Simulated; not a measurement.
**ZnS (F-43m): V_S, q = +2**

One charge state (+2) of a vacancy in ZnS (F-43m), run in a cell of 54 host atoms with 1 S taken out.

Program: an electronic-structure code. Level of theory: plane-wave PAW DFT, r2SCAN; relaxation and single points of a defect supercell at fixed charge in a uniform background. Results are calculated unless marked as measured.

## 1. The starting structure

The cell holds 53 atoms: 27 Zn and 26 S. Its edges and angles: a = 11.092 Å, b = 11.092 Å, c = 11.092 Å, α = 60.0°, β = 60.0°, γ = 60.0°. It derives from ZnS (space group F-43m). Nearest the centre at fractional (0.250, 0.583, 0.583): Zn34 at 2.26 Å, Zn16 at 2.26 Å, Zn28 at 2.26 Å, Zn32 at 2.26 Å, S15 at 3.70 Å, S11 at 3.70 Å, S47 at 3.70 Å, S6 at 3.70 Å. The cell carries charge +2.

The host's dielectric constants go in as inputs: 6.09 for the electrons alone, 9.21 with the ions, computed on the host (DFPT, PBEsol, on the r2SCAN cell), and a cell off the functional's own equilibrium shifts the ionic part.

The relaxed host is scaled by −3.0 % along all axes; the dielectric constants are those of the unstrained host.

The cell's shortest repeat is 11.1 Å.

## 2. Relaxation, r2SCAN

Each atom starts 0.05 Å or so off its site in a random direction: a symmetric start keeps its symmetry, and would miss off-centre moves and Jahn–Teller distortions. Forces are taken at one point at (¼, ¼, ¼). The cell holds 2 electrons fewer than the neutral one, with a uniform background that keeps it neutral on the whole.

File qp2.relax/input.yaml:

```yaml
crystal:
  lattice:
    - [0.0, 7.84291917, 7.84291917]
    - [7.84291917, 0.0, 7.84291917]
    - [7.84291917, 7.84291917, 0.0]
  atoms:
    - { symbol: Zn, position: [0.0, 0.0, 0.0] }
    - { symbol: S, position: [0.25, 0.25, 0.25] }
    - { symbol: Zn, position: [0.0, 0.0, 0.33333333] }
    - { symbol: S, position: [0.25, 0.25, 0.58333333] }
    - { symbol: Zn, position: [0.0, 0.0, 0.66666667] }
    - { symbol: S, position: [0.25, 0.25, 0.91666667] }
    - { symbol: Zn, position: [0.0, 0.33333333, 0.0] }
    - { symbol: S, position: [0.25, 0.58333333, 0.25] }
    - { symbol: Zn, position: [0.0, 0.33333333, 0.33333333] }
    - { symbol: Zn, position: [0.0, 0.33333333, 0.66666667] }
    - { symbol: S, position: [0.25, 0.58333333, 0.91666667] }
    - { symbol: Zn, position: [0.0, 0.66666667, 0.0] }
    - { symbol: S, position: [0.25, 0.91666667, 0.25] }
    - { symbol: Zn, position: [0.0, 0.66666667, 0.33333333] }
    - { symbol: S, position: [0.25, 0.91666667, 0.58333333] }
    - { symbol: Zn, position: [0.0, 0.66666667, 0.66666667] }
    - { symbol: S, position: [0.25, 0.91666667, 0.91666667] }
    - { symbol: Zn, position: [0.33333333, 0.0, 0.0] }
    - { symbol: S, position: [0.58333333, 0.25, 0.25] }
    - { symbol: Zn, position: [0.33333333, 0.0, 0.33333333] }
    - { symbol: S, position: [0.58333333, 0.25, 0.58333333] }
    - { symbol: Zn, position: [0.33333333, 0.0, 0.66666667] }
    - { symbol: S, position: [0.58333333, 0.25, 0.91666667] }
    - { symbol: Zn, position: [0.33333333, 0.33333333, 0.0] }
    - { symbol: S, position: [0.58333333, 0.58333333, 0.25] }
    - { symbol: Zn, position: [0.33333333, 0.33333333, 0.33333333] }
    - { symbol: S, position: [0.58333333, 0.58333333, 0.58333333] }
    - { symbol: Zn, position: [0.33333333, 0.33333333, 0.66666667] }
    - { symbol: S, position: [0.58333333, 0.58333333, 0.91666667] }
    - { symbol: Zn, position: [0.33333333, 0.66666667, 0.0] }
    - { symbol: S, position: [0.58333333, 0.91666667, 0.25] }
    - { symbol: Zn, position: [0.33333333, 0.66666667, 0.33333333] }
    - { symbol: S, position: [0.58333333, 0.91666667, 0.58333333] }
    - { symbol: Zn, position: [0.33333333, 0.66666667, 0.66666667] }
    - { symbol: S, position: [0.58333333, 0.91666667, 0.91666667] }
    - { symbol: Zn, position: [0.66666667, 0.0, 0.0] }
    - { symbol: S, position: [0.91666667, 0.25, 0.25] }
    - { symbol: Zn, position: [0.66666667, 0.0, 0.33333333] }
    - { symbol: S, position: [0.91666667, 0.25, 0.58333333] }
    - { symbol: Zn, position: [0.66666667, 0.0, 0.66666667] }
    - { symbol: S, position: [0.91666667, 0.25, 0.91666667] }
    - { symbol: Zn, position: [0.66666667, 0.33333333, 0.0] }
    - { symbol: S, position: [0.91666667, 0.58333333, 0.25] }
    - { symbol: Zn, position: [0.66666667, 0.33333333, 0.33333333] }
    - { symbol: S, position: [0.91666667, 0.58333333, 0.58333333] }
    - { symbol: Zn, position: [0.66666667, 0.33333333, 0.66666667] }
    - { symbol: S, position: [0.91666667, 0.58333333, 0.91666667] }
    - { symbol: Zn, position: [0.66666667, 0.66666667, 0.0] }
    - { symbol: S, position: [0.91666667, 0.91666667, 0.25] }
    - { symbol: Zn, position: [0.66666667, 0.66666667, 0.33333333] }
    - { symbol: S, position: [0.91666667, 0.91666667, 0.58333333] }
    - { symbol: Zn, position: [0.66666667, 0.66666667, 0.66666667] }
    - { symbol: S, position: [0.91666667, 0.91666667, 0.91666667] }
  host:
    repeats: [3, 3, 3]
    atoms:
      - { symbol: Zn, position: [0.0, 0.0, 0.0] }
      - { symbol: S, position: [0.75, 0.75, 0.75] }
total_charge: 2
basis:
  ecutwfc: 500
  xc_grid: 2
hamiltonian:
  xc: r2scan
  pseudopotentials: { kind: paw, paw: { folder: soft_1 } }
kpoints:
  mp_grid: { grid: [1, 1, 1], shift: [0.25, 0.25, 0.25] }
scf:
  occupations: { method: fixed }
  max_iter: 80
output:
  forces: true
  charged_corrections:
    epsilon: 6.09
    static_epsilon: 9.21
    defect_position: [0.25, 0.583333, 0.583333]
relax:
  f_tol: 0.02
  max_steps: 80
  random_displacement: { amplitude: 0.05, seed: 5643 }
checkpoint:
  write: "../qp2.relax.run"
  compress: false
  write_wavefunctions: true
  write_every: 100000
```

Started as:

```console
dft run input.yaml --threads 4 --pin off --max-ram 15073MiB --backend cpu --events-out ev --progress --plain --runs-dir out
```

Numbers of over 12 decimals in the logs are rounded to 6 here.

What it wrote:

```text
[... repeated set-up lines and file paths are left out, and long positions are rounded to six places ...]
Engine: dft, aarch64-unknown-linux-gnu
Pseudopotentials: kind: paw
Pseudopotential: Zn, paw, valence charge 12, recommended cutoff 500 eV (meta_gga), soft_1/Zn.paw
Pseudopotential: S, paw, valence charge 6, recommended cutoff 500 eV (meta_gga), soft_1/S.paw
Functional definition: r2SCAN
  parameter k0 = 0.174
  parameter k1 = 0.065
  parameter a1 = 4.9479
  exchange = r2scan_x(k0 = k0, k1 = k1, a1 = a1)
  correlation = r2scan_c
Crystal: 53 atoms, lattice volume = 964.858 Å³
Basis set: ecut = 500 eV, 24357 PW (Γ), exchange–correlation on 162×162×162 points (8 copies of the dense FFT grid, shifted against one another)
Bands: 292, of which v1, the nominal top of the filled ones, is band 239 counted from 1 (238 counted from 0)
Symmetry: 1 space group operations
k-points: 1
Non-local potential: Zn, projectors of the file, l = 0: 2, l = 1: 2, l = 2: 3, l = 3: 1
Non-local potential: S, projectors of the file, l = 0: 2, l = 1: 2, l = 2: 1
PAW form: soft (Blöchl's): semilocal exchange-correlation on the pseudo side does not see the compensation charge
PAW frozen core: Zn, regenerated for the run's functional (the file was generated under x = pbe(κ = 0.804, μ = 0.219515), c = pbe(β = 0.066725))
PAW frozen core: S, regenerated for the run's functional (the file was generated under x = pbe(κ = 0.804, μ = 0.219515), c = pbe(β = 0.066725))
PAW one-centre angular grid: Zn, 590 points (default); XC on 160 Gauss nodes
PAW one-centre angular grid: S, 302 points (default); XC on 160 Gauss nodes
Initial density: superposition of atomic densities (chi_scale 0.1, normalization cell, long waves kept (reshape's long-wave potential 0.16 eV rms))
Initial wavefunctions: pseudopotential atomic-orbital guess
Functional: x = r2scan, c = r2scan; τ floored in thin density (d = 2e-4 eV/Å³)
SCF iter   1: F=—  HF=-113407.252155 eV  |F-HF|=—  |Δ(HF+E_count)|=         —  Δρ=7.06e-2  dr2=2.81e1  dr2_τ=4.99e-1  ethr=3.10e-3  ⟨swp⟩=5.0  Hψ=1067  notcnv=0  defer=48
preconditioner: auto → Resta (q_TF=auto, 2.427 Å⁻¹)  ε∞=5.4  [insulator: Δε(μ)=1.058 eV  Ē_g=12.468 eV  n_scr=258 (ndim 8)  ℏωp=26.1 eV  f_vac=0.000  ε∞_Penn≈5.4]
SCF iter   2: F=—  HF=-113401.925249 eV  |F-HF|=—  |Δ(HF+E_count)|=    5.33e0  Δρ=2.01e-2  dr2=3.94e0  dr2_τ=6.56e-2  ethr=3.10e-3  ⟨swp⟩=3.0  Hψ=539  notcnv=0  defer=50
SCF iter   3: F=—  HF=-113401.785697 eV  |F-HF|=—  |Δ(HF+E_count)|=   1.40e-1  Δρ=1.49e-2  dr2=1.82e0  dr2_τ=1.44e-2  ethr=8.24e-4  ⟨swp⟩=2.0  Hψ=536  notcnv=0  defer=51
SCF iter   4: F=—  HF=-113401.875888 eV  |F-HF|=—  |Δ(HF+E_count)|=   9.02e-2  Δρ=1.07e-2  dr2=4.25e0  dr2_τ=1.40e-2  ethr=3.80e-4  ⟨swp⟩=3.0  Hψ=459  notcnv=0  defer=51  recentre
SCF iter   5: F=—  HF=-113401.846777 eV  |F-HF|=—  |Δ(HF+E_count)|=   2.91e-2  Δρ=5.01e-3  dr2=4.97e-1  dr2_τ=3.39e-3  ethr=3.80e-4  ⟨swp⟩=3.0  Hψ=322  notcnv=0  defer=51
SCF iter   6: F=—  HF=-113401.874845 eV  |F-HF|=—  |Δ(HF+E_count)|=   2.81e-2  Δρ=3.03e-3  dr2=3.15e-1  dr2_τ=7.74e-4  ethr=1.04e-4  ⟨swp⟩=3.0  Hψ=484  notcnv=0  defer=51
SCF iter   7: F=—  HF=-113401.858821 eV  |F-HF|=—  |Δ(HF+E_count)|=   1.60e-2  Δρ=2.43e-3  dr2=2.49e-1  dr2_τ=4.76e-4  ethr=6.59e-5  ⟨swp⟩=2.0  Hψ=245  notcnv=0  defer=51
SCF iter   8: F=—  HF=-113401.845618 eV  |F-HF|=—  |Δ(HF+E_count)|=   1.32e-2  Δρ=1.86e-3  dr2=1.94e-1  dr2_τ=4.40e-4  ethr=5.22e-5  ⟨swp⟩=2.0  Hψ=244  notcnv=0  defer=51
SCF iter   9: F=—  HF=-113401.830657 eV  |F-HF|=—  |Δ(HF+E_count)|=   1.50e-2  Δρ=1.44e-3  dr2=1.24e-1  dr2_τ=2.93e-4  ethr=4.06e-5  ⟨swp⟩=2.0  Hψ=245  notcnv=0  defer=51
SCF iter  10: F=—  HF=-113401.816770 eV  |F-HF|=—  |Δ(HF+E_count)|=   1.39e-2  Δρ=9.64e-4  dr2=4.91e-2  dr2_τ=1.30e-4  ethr=2.60e-5  ⟨swp⟩=3.0  Hψ=246  notcnv=0  defer=51
SCF iter  11: F=—  HF=-113401.811855 eV  |F-HF|=—  |Δ(HF+E_count)|=   4.92e-3  Δρ=5.33e-4  dr2=5.75e-3  dr2_τ=3.61e-5  ethr=1.03e-5  ⟨swp⟩=3.0  Hψ=322  notcnv=0  defer=51
SCF iter  12: F=—  HF=-113401.812078 eV  |F-HF|=—  |Δ(HF+E_count)|=   2.23e-4  Δρ=2.73e-4  dr2=2.08e-3  dr2_τ=1.65e-5  ethr=1.20e-6  ⟨swp⟩=3.0  Hψ=481  notcnv=0  defer=51
SCF iter  13: F=—  HF=-113401.813409 eV  |F-HF|=—  |Δ(HF+E_count)|=   1.33e-3  Δρ=2.05e-3  dr2=2.43e-1  dr2_τ=6.94e-4  ethr=4.35e-7  ⟨swp⟩=3.0  Hψ=458  notcnv=0  defer=51  recentre
SCF iter  14: F=—  HF=-113401.813135 eV  |F-HF|=—  |Δ(HF+E_count)|=   2.74e-4  Δρ=5.62e-4  dr2=1.76e-2  dr2_τ=4.38e-5  ethr=4.35e-7  ⟨swp⟩=2.0  Hψ=456  notcnv=0  defer=51
SCF iter  15: F=—  HF=-113401.812400 eV  |F-HF|=—  |Δ(HF+E_count)|=   7.36e-4  Δρ=3.75e-4  dr2=8.12e-3  dr2_τ=1.77e-5  ethr=4.35e-7  ⟨swp⟩=1.0  Hψ=243  notcnv=0  defer=51
SCF iter  16: F=—  HF=-113401.812002 eV  |F-HF|=—  |Δ(HF+E_count)|=   3.97e-4  Δρ=9.65e-5  dr2=1.63e-4  dr2_τ=1.52e-6  ethr=4.35e-7  ⟨swp⟩=1.0  Hψ=243  notcnv=0  defer=51
SCF iter  17: F=—  HF=-113401.812038 eV  |F-HF|=—  |Δ(HF+E_count)|=   3.60e-5  Δρ=2.36e-4  dr2=3.05e-3  dr2_τ=8.70e-6  ethr=3.41e-8  ⟨swp⟩=2.0  Hψ=318  notcnv=0  defer=51
SCF iter  18: F=—  HF=-113401.811998 eV  |F-HF|=—  |Δ(HF+E_count)|=   3.95e-5  Δρ=9.43e-5  dr2=4.72e-4  dr2_τ=2.04e-6  ethr=3.41e-8  ⟨swp⟩=2.0  Hψ=284  notcnv=0  defer=51
SCF iter  19: F=—  HF=-113401.811997 eV  |F-HF|=—  |Δ(HF+E_count)|=   1.22e-6  Δρ=8.23e-5  dr2=3.90e-4  dr2_τ=5.87e-7  ethr=3.41e-8  ⟨swp⟩=1.0  Hψ=243  notcnv=0  defer=51
SCF iter  20: F=—  HF=-113401.811988 eV  |F-HF|=—  |Δ(HF+E_count)|=   9.23e-6  Δρ=4.58e-5  dr2=1.06e-4  dr2_τ=4.99e-7  ethr=3.41e-8  ⟨swp⟩=1.0  Hψ=243  notcnv=0  defer=51
SCF iter  21: F=-113401.811985 eV  HF=-113401.811986 eV  |F-HF|=8.74e-7  |Δ(HF+E_count)|=   2.48e-6  Δρ=6.91e-6  dr2=1.64e-6  dr2_τ=2.88e-8  ethr=2.09e-9  ⟨swp⟩=3.0  Hψ=991  notcnv=0
SCF 1 converged in 21 iterations: F = -113401.811985 eV  dr2 = 1.64e-6
  greatest PAW one-centre occupation: 0.983 electrons in one spin orbital (limit 2), on the Zn atom at site 33 (counted from 0), in its partial waves of l = 2
relax step   1: F+E_penalty+E_count = -113401.81198468 eV  Δ(F+E_penalty+E_count) = +0.000e0 eV  max|allowed force component| = 1.227e0 eV/Å  Δτ_max = 0.0000 Å  (21 SCF iters, dr2 threshold 1.00e-5 eV, accepted)
[... the SCF cycles and remarks between the steps are left out from here to the last step ...]
relax step   2: F+E_penalty+E_count = -113403.03459998 eV  Δ(F+E_penalty+E_count) = -1.223e0 eV  max|allowed force component| = 7.797e-1 eV/Å  Δτ_max = 0.1703 Å  (6 SCF iters, dr2 threshold 9.41e-5 eV, accepted)
relax step   3: F+E_penalty+E_count = -113403.73605921 eV  Δ(F+E_penalty+E_count) = -7.015e-1 eV  max|allowed force component| = 2.624e-1 eV/Å  Δτ_max = 0.1956 Å  (8 SCF iters, dr2 threshold 3.80e-5 eV, accepted)
relax step   4: F+E_penalty+E_count = -113403.84076153 eV  Δ(F+E_penalty+E_count) = -1.047e-1 eV  max|allowed force component| = 1.100e-1 eV/Å  Δτ_max = 0.1495 Å  (8 SCF iters, dr2 threshold 7.80e-6 eV, accepted)
relax step   5: F+E_penalty+E_count = -113403.84579478 eV  Δ(F+E_penalty+E_count) = -5.033e-3 eV  max|allowed force component| = 3.312e-2 eV/Å  Δτ_max = 0.0230 Å  (6 SCF iters, dr2 threshold 1.37e-6 eV, accepted)
relax step   6: F+E_penalty+E_count = -113403.84467280 eV  Δ(F+E_penalty+E_count) = +1.122e-3 eV  max|allowed force component| = 5.125e-2 eV/Å  Δτ_max = 0.0122 Å  (7 SCF iters, rejected (line search))
relax step   7: F+E_penalty+E_count = -113403.84649320 eV  Δ(F+E_penalty+E_count) = -6.984e-4 eV  max|allowed force component| = 2.209e-2 eV/Å  Δτ_max = 0.0060 Å  (7 SCF iters, accepted)
SCF iter   1: F=—  HF=-113403.845617 eV  |F-HF|=—  |Δ(HF+E_count)|=         —  Δρ=2.29e-4  dr2=3.58e-4  dr2_τ=8.81e-4  ethr=3.23e-7  ⟨swp⟩=5.0  Hψ=744  notcnv=0  defer=51
SCF iter   2: F=—  HF=-113403.846405 eV  |F-HF|=—  |Δ(HF+E_count)|=   7.87e-4  Δρ=1.16e-4  dr2=5.84e-5  dr2_τ=1.97e-6  ethr=7.49e-8  ⟨swp⟩=2.0  Hψ=558  notcnv=0  defer=51
SCF iter   3: F=—  HF=-113403.846880 eV  |F-HF|=—  |Δ(HF+E_count)|=   4.76e-4  Δρ=4.00e-5  dr2=1.03e-5  dr2_τ=2.37e-7  ethr=1.22e-8  ⟨swp⟩=2.0  Hψ=446  notcnv=0  defer=46
SCF iter   4: F=—  HF=-113403.846883 eV  |F-HF|=—  |Δ(HF+E_count)|=   2.26e-6  Δρ=2.53e-5  dr2=4.02e-6  dr2_τ=3.93e-8  ethr=2.16e-9  ⟨swp⟩=2.0  Hψ=484  notcnv=0  defer=46
SCF iter   5: F=—  HF=-113403.846881 eV  |F-HF|=—  |Δ(HF+E_count)|=   1.42e-6  Δρ=5.32e-6  dr2=6.71e-7  dr2_τ=6.06e-9  ethr=8.40e-10  ⟨swp⟩=2.0  Hψ=458  notcnv=0  defer=46
SCF iter   6: F=-113403.846881 eV  HF=-113403.846881 eV  |F-HF|=8.15e-9  |Δ(HF+E_count)|=   1.41e-8  Δρ=1.99e-6  dr2=4.74e-8  dr2_τ=6.14e-10  ethr=2.09e-11  ⟨swp⟩=3.0  Hψ=1255  notcnv=0
SCF 8 converged in 6 iterations: F = -113403.846881 eV  dr2 = 4.74e-8
relax step   8: F+E_penalty+E_count = -113403.84688128 eV  Δ(F+E_penalty+E_count) = -3.881e-4 eV  max|allowed force component| = 2.325e-3 eV/Å  Δτ_max = 0.0026 Å  (6 SCF iters, accepted)
NSCF: frozen V_eff on 1 k-points
the band table was solved once a step of the walk had ended and its energy, with any forces and stress, was formed, with the checks that follow a solve (1312 applications of the Hamiltonian). They found nothing against the state; [...]
iter 1 solved again at ethr=9.97e-12 eV; its pass at ethr=3.10e-3 eV (dr2=4.77e-8 eV) is discarded
SCF iter   1: F=—  HF=-113403.846881 eV  |F-HF|=—  |Δ(HF+E_count)|=         —  Δρ=2.00e-6  dr2=4.76e-8  dr2_τ=6.18e-10  ethr=9.97e-12  ⟨swp⟩=1.0  Hψ=811  notcnv=0
SCF iter   2: F=-113403.846881 eV  HF=-113403.846881 eV  |F-HF|=2.44e-9  |Δ(HF+E_count)|=   3.35e-9  Δρ=8.44e-7  dr2=1.67e-8  dr2_τ=1.11e-10  ethr=9.96e-12  ⟨swp⟩=4.0  Hψ=951  notcnv=0
SCF 9 converged in 2 iterations: F = -113403.846881 eV  dr2 = 1.67e-8
NSCF: frozen V_eff on 1 k-points
the band table was solved once a step of the walk had ended and its energy, with any forces and stress, was formed, with the checks that follow a solve (892 applications of the Hamiltonian). They found nothing against the state; [...]
SCF converged after 2 iterations
Free energy (F): -113403.846881 eV
Harris-Foulkes:  -113403.846881 eV  (|F-HF|=2.44e-9)
Internal energy: -113403.846881 eV  (E = F + TS)
E sigma→0 (E₀):  -113403.846881 eV
Fermi energy:    6.572976 eV
--- Per-component energies (eV) ---
  E_band       = 293.267052
  E_kinetic    = 6767.956026
  E_local      = -60974.686821  (includes V_loc(G=0)·N_el)
  E_nonlocal   = 23177.511832
  E_hartree    = 23445.625893
  E_xc         = -4092.516337
  E_vxc        = -3732.585757  (∫ρ·V_xc dr)
  E_paw        = -67767.960203  (= ΣΔE_a)
  E_vpaw       = -12017.603666  (= ΣTr[D̂ρ^β])
  E_aug_tail   = 0.002020  (compensation charges beyond the density's cutoff)
  E_vtau       = 181.417638  (kinetic-family band-sum trace: ∫τ·v_τ [+ j·A + Jᵃ·Aᵃ] dr)
  E_ewald      = -33951.994701
  E_core_change = -7.784590  (= ΣΔE_core)
  E_smearing   = -0.000000  (= −TS)
  E_closure    = 0.000000  (closes the sum)
  E_deformation_potential = 25.631442  (in the stress; not in F)
  Σ components = -113403.846881   (vs F -113403.846881, Δ=0.00e0)
--- Forces (eV/Å), atoms counted from 1 ---
  atom   1  Zn     0.00052084     0.00050691     0.00009503
  atom   2  S     -0.00071054    -0.00169007    -0.00055681
  [... 1 atom left out ...]
  atom   4  S     -0.00012026     0.00058632     0.00160825
  [... 3 atoms left out ...]
  atom   8  S      0.00090410     0.00077515     0.00129803
  [... 4 atoms left out ...]
  atom  13  S     -0.00194398     0.00148428    -0.00134232
  [... 1 atom left out ...]
  atom  15  S     -0.00164326    -0.00157342    -0.00015167
  atom  16  Zn     0.00097769     0.00043951     0.00076218
  [... 4 atoms left out ...]
  atom  21  S      0.00028421    -0.00218206    -0.00058717
  [... 3 atoms left out ...]
  atom  25  S      0.00133273    -0.00141035    -0.00084732
  [... 2 atoms left out ...]
  atom  28  Zn     0.00065974     0.00069249    -0.00013179
  [... 3 atoms left out ...]
  atom  32  Zn     0.00079064    -0.00046145     0.00098555
  [... 1 atom left out ...]
  atom  34  Zn     0.00045913    -0.00044583    -0.00075641
  [... 19 atoms left out ...]
  max |Σ_I F_I| component: 2.53e-4 eV/Å
--- Charged-cell corrections in eV (Makov–Payne, q = +2.000 e, ε = 9.210) ---
  F (periodic)     = -113403.846881  (uncorrected; the corrections below are reported, never added to it)
  E_corr1          = +0.913988  (monopole, q²α_M/2εL)
  F Makov-Payne    = -113402.932893  (F + E_corr1; no measured alignment; for a localised charge, not one spread in a band: unchecked)
  no potential alignment in this run, which stands beside a crystal: run the host's input off dft write-host-input, and read the two finished runs by dft place-levels (neither reads a slab, a wire or a sheet, whose cell leaves a vacuum)
--- Band table (eV) ---
  k-point 0: bands = ["-7.7081", "-7.2810", "-7.0966", "-7.0964", [... 284 left out ...] "13.9246", "13.9247", "13.9960", "13.9965"]
--- Relaxed structure (8 steps of the walk, 7 accepted, 0 SCFs on fresh bases) ---
  F+E_penalty+E_count = -113403.84688128 eV   max|allowed force component| = 2.325e-3 eV/Å
  atoms:
    - { symbol: Zn, position: [0.000566, -0.000198, -0.000213] }
    - { symbol: S, position: [0.248796, 0.250222, 0.250203] }
    [... 1 atom left out ...]
    - { symbol: S, position: [0.246762, 0.252934, 0.580164] }
    [... 3 atoms left out ...]
    - { symbol: S, position: [0.246743, 0.580177, 0.252961] }
    [... 4 atoms left out ...]
    - { symbol: S, position: [0.247433, 0.919410, 0.253062] }
    [... 1 atom left out ...]
    - { symbol: S, position: [0.247058, 0.919493, 0.580453] }
    - { symbol: Zn, position: [-0.049797, 0.682812, 0.682927] }
    [... 4 atoms left out ...]
    - { symbol: S, position: [0.586023, 0.252988, 0.580837] }
    [... 3 atoms left out ...]
    - { symbol: S, position: [0.585949, 0.580796, 0.253131] }
    [... 2 atoms left out ...]
    - { symbol: Zn, position: [0.349529, 0.283577, 0.682860] }
    [... 3 atoms left out ...]
    - { symbol: Zn, position: [0.349471, 0.682909, 0.283616] }
    [... 1 atom left out ...]
    - { symbol: Zn, position: [0.349500, 0.682906, 0.682915] }
    [... 19 atoms left out ...]
```

Wall time 3.5 min (4 threads of Arm Neoverse V2, shared host); peak memory 2.2 GiB; 13 min of CPU time.

The steps of the relaxation:

```
step  energy less that of the first step (eV)  largest force component (eV/Å)
   1                                   0.0000                          1.2270
   2                                  -1.2226                          0.7797
   3                                  -1.9241                          0.2624
   4                                  -2.0288                          0.1100
   5                                  -2.0338                          0.0331
   6                                  -2.0327                          0.0512
   7                                  -2.0345                          0.0221
   8                                  -2.0349                          0.0023
```

Relaxation step 6 was tried and not accepted.

The atoms that moved most (Å, from the sites as typed, ahead of the random displacement, the mean shift of all atoms taken out):

```
atom      dx      dy      dz  length
Zn28  -0.262   0.256  -0.262   0.450
Zn16   0.255  -0.261  -0.262   0.450
Zn32  -0.261  -0.262   0.256   0.450
Zn34   0.256   0.256   0.256   0.443
Zn10   0.004   0.004  -0.053   0.054
Zn14   0.005  -0.053   0.004   0.054
Zn26  -0.053   0.004   0.004   0.053
Zn20  -0.012   0.009   0.049   0.051
```

The largest force component ends at 0.0023 eV/Å, within the tolerance of 0.02 eV/Å. The energy fell by 2.03 eV, counted from the randomly displaced start.

The atoms nearest to the centre after the run:

```
atom  distance (Å)
Zn34         2.705
Zn32         2.714
Zn28         2.715
Zn16         2.715
 S25         3.695
 S51         3.695
  S6         3.695
 S27         3.696
 S13         3.696
 S21         3.696
 S47         3.696
 S15         3.697
 S11         3.697
  S8         3.700
  S4         3.701
 S45         3.701
```

[end of part 1 of 2]

[Logs are printed without paths, hosts, clocks, repeated set-up lines and the standing remarks that a program may print on its own settings, such as how far it seeks lower states.]

[Hosts, paths, dates, database ids (printed as entryN), source tags and the programs' standing remarks are cut or masked in the printed files.]

[A defect's name tells the site on which it was built; relaxed atoms can leave that site.]

[For some hosts the program warned that the k-mesh of the response run may be too coarse for force constants and the static dielectric constant; such warnings are not shown here.]
